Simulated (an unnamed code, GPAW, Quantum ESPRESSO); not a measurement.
# Bands by layer and vacuum level of monolayer T-NiS2, part 3 of 8

Aim: the bands that angle-resolved photoemission would see on monolayer T-NiS2, and the vacuum level.

unnamed code, Quantum ESPRESSO 7.5 and GPAW 26.7.0; DFT, PBEsol, plane-wave PAW, default files, scalar-relativistic (the session's first sound run).

So far, gap on the k-mesh (eV): step 3 (relaxing the atoms) 0.763; step 4 (layer-resolved bands, DOS and potential) 0.479.

### 5. The same cell in Quantum ESPRESSO

This step: DFT, PBEsol, plane waves, ultrasoft GBRV pseudopotentials, scalar-relativistic (Quantum ESPRESSO 7.5).

The main run's cell is run in Quantum ESPRESSO, with other potentials, to see which digits hang on the program.

Input file scf.in:

```
&control
  calculation = 'scf'
  prefix = 'pes'
  outdir = './tmp'
  pseudo_dir = './pp'
  tprnfor = .true.
/
&system
  ibrav = 0
  nat = 3
  ntyp = 2
  ecutwfc = 40.0
  ecutrho = 200.0
  occupations = 'smearing'
  nbnd = 24
  smearing = 'fd'
  degauss = 0.00147
  nspin = 2
  starting_magnetization(2) = 0.056
/
&electrons
  conv_thr = 1.8e-08
  mixing_beta = 0.3
  electron_maxstep = 120
  mixing_mode = 'local-TF'
/
ATOMIC_SPECIES
S 32.0600 s_pbesol_v1.4.uspp.F.UPF
Ni 58.6934 ni_pbesol_v1.4.uspp.F.UPF
CELL_PARAMETERS angstrom
 3.282182835 0.000000000 -0.000000000
 -1.641091417 2.842453715 -0.000000000
 -0.000000000 -0.000000000 17.360152070
ATOMIC_POSITIONS crystal
S -0.000000000 0.000000000 0.566878279
Ni 0.666666667 0.333333333 0.500000000
S 0.333333333 0.666666667 0.433121721
K_POINTS automatic
12 12 1 0 0 0
```

Run with:

```sh
> OMP_NUM_THREADS=1 mpirun -n 4 pw.x -nk 4 -in scf.in > scf.out
```

The log of the run:

```text
Program PWSCF v.7.5 starts

     This program is part of the open-source Quantum ESPRESSO suite
     for quantum simulation of materials; please cite
         "P. Giannozzi et al., J. Phys.:Condens. Matter 21 395502 (2009);
         "P. Giannozzi et al., J. Phys.:Condens. Matter 29 465901 (2017);
         "P. Giannozzi et al., J. Chem. Phys. 152 154105 (2020);
          URL
     in publications or presentations arising from this work. More details at

     Parallel version (MPI & OpenMP), running on       4 processor cores
     Number of MPI processes:                 4
     Threads/MPI process:                     1

     MPI processes distributed on     1 nodes
     29493 MiB available memory on the printing compute node when the environment starts

     Current dimensions of program PWSCF are:
     Max number of different atomic species (ntypx) = 10
     Max number of k-points (npk) =  40000
     Max angular momentum in pseudopotentials (lmaxx) =  4
     Message from routine setup:
     using ibrav=0 with symmetry is DISCOURAGED, use correct ibrav instead

     K-points division:     npool     =       4
     Subspace diagonalization in iterative solution of the eigenvalue problem:
     a serial algorithm will be used

     G-vector sticks info
     --------------------
     sticks:   dense  smooth     PW     G-vecs:    dense   smooth      PW
     Sum         517     421    121                52071    37405    6277

     Using Slab Decomposition

     bravais-lattice index     =            0
     lattice parameter (alat)  =       6.2024  a.u.
     unit-cell volume          =    1092.9651 (a.u.)^3
     number of atoms/cell      =            3
     number of atomic types    =            2
     number of electrons       =        30.00
     number of Kohn-Sham states=           24
     kinetic-energy cutoff     =      40.0000  Ry
     charge density cutoff     =     200.0000  Ry
     scf convergence threshold =      1.8E-08
     mixing beta               =       0.3000
     number of iterations used =            8  local-TF  mixing
     Exchange-correlation= SLA  PW   PSX  PSC
                           (   1   4  10   8   0   0   0)

     celldm(1)=   6.202427  celldm(2)=   0.000000  celldm(3)=   0.000000
     celldm(4)=   0.000000  celldm(5)=   0.000000  celldm(6)=   0.000000

     crystal axes: (cart. coord. in units of alat)
               a(1) = (   1.000000   0.000000  -0.000000 )
               a(2) = (  -0.500000   0.866025  -0.000000 )
               a(3) = (  -0.000000  -0.000000   5.289209 )

     reciprocal axes: (cart. coord. in units 2 pi/alat)
               b(1) = (  1.000000  0.577350  0.000000 )
               b(2) = (  0.000000  1.154701  0.000000 )
               b(3) = (  0.000000  0.000000  0.189064 )

     PseudoPot. # 1 for S  read from file:
     ./pp/s_pbesol_v1.4.uspp.F.UPF
     Pseudo is Ultrasoft + core correction, Zval =  6.0
     Generated by new atomic code, or converted to UPF format
     Using radial grid of  907 points,  6 beta functions with:
                l(1) =   0
                l(2) =   0
                l(3) =   1
                l(4) =   1
                l(5) =   2
                l(6) =   2
     Q(r) pseudized with  8 coefficients,  rinner =    1.300   1.300   1.300
                                                       1.300   1.300

     PseudoPot. # 2 for Ni read from file:
     ./pp/ni_pbesol_v1.4.uspp.F.UPF
     Pseudo is Ultrasoft + core correction, Zval = 18.0
     Generated by new atomic code, or converted to UPF format
     Using radial grid of  865 points,  6 beta functions with:
                l(1) =   0
                l(2) =   0
                l(3) =   1
                l(4) =   1
                l(5) =   2
                l(6) =   2
     Q(r) pseudized with 10 coefficients,  rinner =    0.980   0.980   0.980
                                                       0.980   0.980

     atomic species   valence    mass     pseudopotential
     S                 6.00    32.06000     S ( 1.00)
     Ni               18.00    58.69340     Ni( 1.00)

     Starting magnetic structure
     atomic species   magnetization
     S               0.000
     Ni              0.056

     12 Sym. Ops., with inversion, found ( 6 have fractional translation)

   Cartesian axes

     site n.     atom                  positions (alat units)
         1        S      tau(   1) = (  -0.0000000   0.0000000   2.9983379  )
         2        Ni     tau(   2) = (   0.5000000   0.2886751   2.6446047  )
         3        S      tau(   3) = (  -0.0000000   0.5773503   2.2908714  )

     number of k points=    19  Fermi-Dirac smearing, width (Ry)=  0.0015
                       cart. coord. in units 2pi/alat
        k(    1) = (   0.0000000   0.0000000   0.0000000), wk =   0.0069444
        k(    2) = (   0.0000000   0.0962250   0.0000000), wk =   0.0416667
        k(    3) = (   0.0000000   0.1924501   0.0000000), wk =   0.0416667
        k(    4) = (   0.0000000   0.2886751   0.0000000), wk =   0.0416667
        k(    5) = (   0.0000000   0.3849002   0.0000000), wk =   0.0416667
        k(    6) = (   0.0000000   0.4811252   0.0000000), wk =   0.0416667
        k(    7) = (   0.0000000  -0.5773503   0.0000000), wk =   0.0208333
        k(    8) = (   0.0833333   0.1443376   0.0000000), wk =   0.0416667
        k(    9) = (   0.0833333   0.2405626   0.0000000), wk =   0.0833333
        k(   10) = (   0.0833333   0.3367877   0.0000000), wk =   0.0833333
        k(   11) = (   0.0833333   0.4330127   0.0000000), wk =   0.0833333
        k(   12) = (   0.0833333   0.5292377   0.0000000), wk =   0.0833333
        k(   13) = (   0.1666667   0.2886751   0.0000000), wk =   0.0416667
        k(   14) = (   0.1666667   0.3849002   0.0000000), wk =   0.0833333
        k(   15) = (   0.1666667   0.4811252   0.0000000), wk =   0.0833333
        k(   16) = (   0.1666667   0.5773503   0.0000000), wk =   0.0416667
        k(   17) = (   0.2500000   0.4330127   0.0000000), wk =   0.0416667
        k(   18) = (   0.2500000   0.5292377   0.0000000), wk =   0.0833333
        k(   19) = (   0.3333333   0.5773503   0.0000000), wk =   0.0138889

     Dense  grid:    52071 G-vectors     FFT dimensions: (  27,  27, 150)

     Smooth grid:    37405 G-vectors     FFT dimensions: (  27,  27, 135)

     Check: negative core charge=   -0.000004
     Generating pointlists ...
     new r_m :   0.2793 (alat units)  1.7324 (a.u.) for type    1
[...]
ethr =  2.31E-06,  avg # of iterations =  2.9

     negative rho (up, down):  5.514E-04 5.552E-04

     total energy              =    -391.16793741 Ry
     estimated scf accuracy    <       0.00005396 Ry

     total magnetization       =     0.00 Bohr mag/cell
     absolute magnetization    =     0.00 Bohr mag/cell

     iteration # 13     ecut=    40.00 Ry     beta= 0.30
     Davidson diagonalization with overlap
     ethr =  1.80E-07,  avg # of iterations =  6.3

     negative rho (up, down):  5.431E-04 5.465E-04

     total energy              =    -391.16795159 Ry
     estimated scf accuracy    <       0.00001321 Ry

     total magnetization       =    -0.00 Bohr mag/cell
     absolute magnetization    =     0.00 Bohr mag/cell

     iteration # 14     ecut=    40.00 Ry     beta= 0.30
     Davidson diagonalization with overlap
     ethr =  4.40E-08,  avg # of iterations =  1.8

     negative rho (up, down):  5.459E-04 5.489E-04

     total energy              =    -391.16795439 Ry
     estimated scf accuracy    <       0.00000189 Ry

     total magnetization       =    -0.00 Bohr mag/cell
     absolute magnetization    =     0.00 Bohr mag/cell

     iteration # 15     ecut=    40.00 Ry     beta= 0.30
     Davidson diagonalization with overlap
     ethr =  6.30E-09,  avg # of iterations =  2.1

     negative rho (up, down):  5.442E-04 5.463E-04

     total energy              =    -391.16795468 Ry
     estimated scf accuracy    <       0.00000006 Ry

     total magnetization       =    -0.00 Bohr mag/cell
     absolute magnetization    =     0.00 Bohr mag/cell

     iteration # 16     ecut=    40.00 Ry     beta= 0.30
     Davidson diagonalization with overlap
     ethr =  1.87E-10,  avg # of iterations =  4.3

     negative rho (up, down):  5.472E-04 5.473E-04

     Magnetic moment per site  (integrated on atomic sphere of radius R)
     atom   1 (R=0.279)  charge=  3.5312  magn= -0.0000
     atom   2 (R=0.279)  charge= 16.1372  magn=  0.0001
     atom   3 (R=0.279)  charge=  3.5312  magn= -0.0000

     End of self-consistent calculation

 ------ SPIN UP ------------

          k = 0.0000 0.0000 0.0000 (  4687 PWs)   bands (ev):

  -105.2568 -65.8012 -65.8012 -65.7548 -16.4647 -13.9295  -6.7203  -6.0084
    -6.0084  -4.0165  -4.0165  -2.7905  -2.1975  -1.2910  -1.2910   0.6563
     0.6563   3.6301   3.9302   4.6363   4.7871   6.2554   7.0429   7.0429

          k = 0.0000 0.0962 0.0000 (  4685 PWs)   bands (ev):

  -105.2567 -65.8016 -65.8013 -65.7548 -16.3672 -13.8907  -6.6354  -6.1144
    -5.9730  -4.1109  -4.0672  -2.8880  -2.0575  -1.6062  -1.3827   0.2546
     0.5916   3.7646   4.0783   4.7780   5.1904   6.3375   6.8324   7.1697

          k = 0.0000 0.1925 0.0000 (  4661 PWs)   bands (ev):

  -105.2567 -65.8028 -65.8016 -65.7546 -16.0820 -13.7864  -6.4044  -6.3630
    -5.8758  -4.4998  -4.1858  -3.1894  -2.1573  -1.7404  -1.6732  -0.5128
     0.4830   4.1440   4.4207   5.1154   5.5626   6.2877   7.2644   7.6786

          k = 0.0000 0.2887 0.0000 (  4641 PWs)   bands (ev):

  -105.2566 -65.8045 -65.8020 -65.7544 -15.6333 -13.6557  -6.7075  -6.0713
    -5.7470  -5.2375  -4.2884  -3.4563  -2.5800  -2.1364  -1.9212  -0.7167
     0.4272   4.5788   4.8982   5.0536   5.8537   6.5551   7.2579   8.3306

          k = 0.0000 0.3849 0.0000 (  4677 PWs)   bands (ev):

  -105.2565 -65.8064 -65.8025 -65.7542 -15.0710 -13.5681  -7.1814  -6.1766
    -5.6394  -5.4036  -4.2741  -3.5843  -3.1302  -2.6802  -2.4156  -0.3499
     0.4183   4.2484   5.3550   5.7025   6.3418   6.7889   7.0968   8.3800

          k = 0.0000 0.4811 0.0000 (  4672 PWs)   bands (ev):

  -105.2564 -65.8077 -65.8028 -65.7541 -14.4888 -13.6141  -7.7654  -6.3526
[...]
k = 0.0000-0.5774 0.0000 (  4664 PWs)   bands (ev):

[...]
k = 0.0833 0.1443 0.0000 (  4667 PWs)   bands (ev):

[...]
k = 0.0833 0.2406 0.0000 (  4668 PWs)   bands (ev):

[...]
k = 0.0833 0.3368 0.0000 (  4660 PWs)   bands (ev):

[...]
k = 0.0833 0.4330 0.0000 (  4677 PWs)   bands (ev):

[...]
k = 0.0833 0.5292 0.0000 (  4678 PWs)   bands (ev):

[...]
k = 0.1667 0.2887 0.0000 (  4662 PWs)   bands (ev):

[...]
k = 0.1667 0.3849 0.0000 (  4670 PWs)   bands (ev):

[...]
k = 0.1667 0.4811 0.0000 (  4665 PWs)   bands (ev):

[...]
k = 0.1667 0.5774 0.0000 (  4668 PWs)   bands (ev):

[...]
k = 0.2500 0.4330 0.0000 (  4668 PWs)   bands (ev):

[...]
------ SPIN DOWN ----------

[...]
k = 0.0000-0.5774 0.0000 (  4664 PWs)   bands (ev):

[...]
k = 0.0833 0.5292 0.0000 (  4678 PWs)   bands (ev):

[...]
k = 0.1667 0.2887 0.0000 (  4662 PWs)   bands (ev):

[...]
k = 0.1667 0.3849 0.0000 (  4670 PWs)   bands (ev):

[...]
k = 0.1667 0.4811 0.0000 (  4665 PWs)   bands (ev):

[...]
k = 0.1667 0.5774 0.0000 (  4668 PWs)   bands (ev):

[...]
k = 0.2500 0.4330 0.0000 (  4668 PWs)   bands (ev):

[...]
-5.9678  -5.0497  -4.9734  -3.7235  -3.5469  -3.1575  -2.3884  -0.8080
     0.0118   5.7369   5.9036   7.2112   7.7632   7.8590   8.2247   8.2251

          k = 0.2500 0.5292 0.0000 (  4648 PWs)   bands (ev):

  -105.2559 -65.8065 -65.8045 -65.7534 -13.9588 -13.6062  -7.3440  -6.7221
    -6.2999  -4.9728  -4.7119  -4.1181  -3.6885  -3.0154  -2.7002  -0.6795
    -0.1882   5.5751   6.6554   7.5247   7.9029   8.2908   8.6157   9.1699

          k = 0.3333 0.5774 0.0000 (  4674 PWs)   bands (ev):

  -105.2559 -65.8057 -65.8057 -65.7534 -13.7194 -13.7194  -7.1118  -6.7707
    -6.7707  -4.6381  -4.6381  -4.5065  -3.7567  -2.8595  -2.8595  -0.5008
    -0.5008   5.6003   7.3160   7.3160   8.4267   8.7226   9.0030   9.0030

     the Fermi energy is    -1.0604 ev

!    total energy              =    -391.16795477 Ry
     estimated scf accuracy    <       0.00000001 Ry
     smearing contrib. (-TS)   =      -0.00000001 Ry
     internal energy E=F+TS    =    -391.16795476 Ry

     The total energy is F=E-TS. E is the sum of the following terms:
     one-electron contribution =   -1533.49141562 Ry
     hartree contribution      =     767.69916926 Ry
     xc contribution           =     -51.85598449 Ry
     ewald contribution        =     426.48027609 Ry

     total magnetization       =    -0.00 Bohr mag/cell
     absolute magnetization    =     0.00 Bohr mag/cell

     convergence has been achieved in  16 iterations

     negative rho (up, down):  5.472E-04 5.473E-04

     Forces acting on atoms (cartesian axes, Ry/au):

     atom    1 type  1   force =     0.00000000   -0.00000000    0.00301441
     atom    2 type  2   force =    -0.00000000    0.00000000    0.00000000
     atom    3 type  1   force =     0.00000000   -0.00000000   -0.00301441

     Total force =     0.004263     Total SCF correction =     0.000118

     XML data file, charge density, pseudopotentials, collected wavefunctions

     Called by init_run:

     Called by electrons:

     Called by c_bands:

     Called by *egterg:

     Called by h_psi:

     General routines

     Parallel routines

=------------------------------------------------------------------------------=
   JOB DONE.
=------------------------------------------------------------------------------=
```

This step gave:

```
free energy       : -5322.1112 eV
Fermi energy      : -1.060 eV
gap on the k-mesh : 0.4828 eV
```

### 6. Quantum ESPRESSO: planar potential

pp.x writes the bare plus Hartree potential and average.x takes its planar mean, whose flat part in the vacuum is the vacuum level.

Input file pp.in:

```
&inputpp
  prefix = 'pes'
  outdir = './tmp'
  filplot = 'v.dat'
  plot_num = 11
/
```

Input file average.in:

```
1
v.dat
1.0
400
3
3.779
```

Run with:

```sh
> OMP_NUM_THREADS=1 pp.x -in pp.in > pp.out
> OMP_NUM_THREADS=1 average.x < average.in > average.out
```

The log of the run:

```text
[banner, memory and clock lines left out]
Program POST-PROC v.7.5 starts

          URL

     ./tmp/pes.save/

     IMPORTANT: XC functional enforced from input :
     Exchange-correlation= PBESOL
                           (   1   4  10   8   0   0   0)
     Any further DFT definition will be discarded
     Please, verify this is what you really want

     G-vector sticks info

     Check: negative core charge=   -0.000004

     negative rho (up, down):  5.472E-04 5.473E-04

     Calling punch_plot, plot_num =  11
     Writing data to file  v.dat
     Message from routine chdens:
     namelist plot not found or invalid, exiting
```

Numbers from this step:

```yaml
ionisation_potential_upper_face: 5.688 eV
ionisation_potential_lower_face: 5.688 eV
```

From the valence-band maximum. Planar mean, electrostatic potential against z:

```tsv
z (Å)	planar mean, electrostatic potential (eV)
0.0	5.69
0.5	5.69
1.0	5.69
1.5	5.69
2.0	5.69
2.5	5.69
3.0	5.69
3.5	5.69
4.0	5.69
4.5	5.68
5.0	5.67
5.5	5.59
6.0	5.25
6.5	3.65
7.0	-3.50
7.5	-12.9
8.0	-8.90
8.5	-13.3
9.0	-11.1
9.5	-10.6
10.0	-11.6
10.5	-0.435
11.0	4.36
11.5	5.40
12.0	5.62
12.5	5.67
13.0	5.68
13.5	5.69
14.0	5.69
14.5	5.69
15.0	5.69
15.5	5.69
16.0	5.69
16.5	5.69
17.0	5.69
```

(Part 3 of 8 ends here.)

[Logs are printed without paths, hosts, clocks, repeated set-up lines and the standing remarks that a program may print on its own settings, such as how far it seeks lower states.]

[Hosts, paths, dates, database ids (printed as entryN), source tags and the programs' standing remarks are cut or masked in the printed files.]

[Maps of the electrostatic potential energy from the unnamed code leave out the sawtooth potential of an applied field or a dipole correction, so their vacuum need not be flat; work functions include it.]
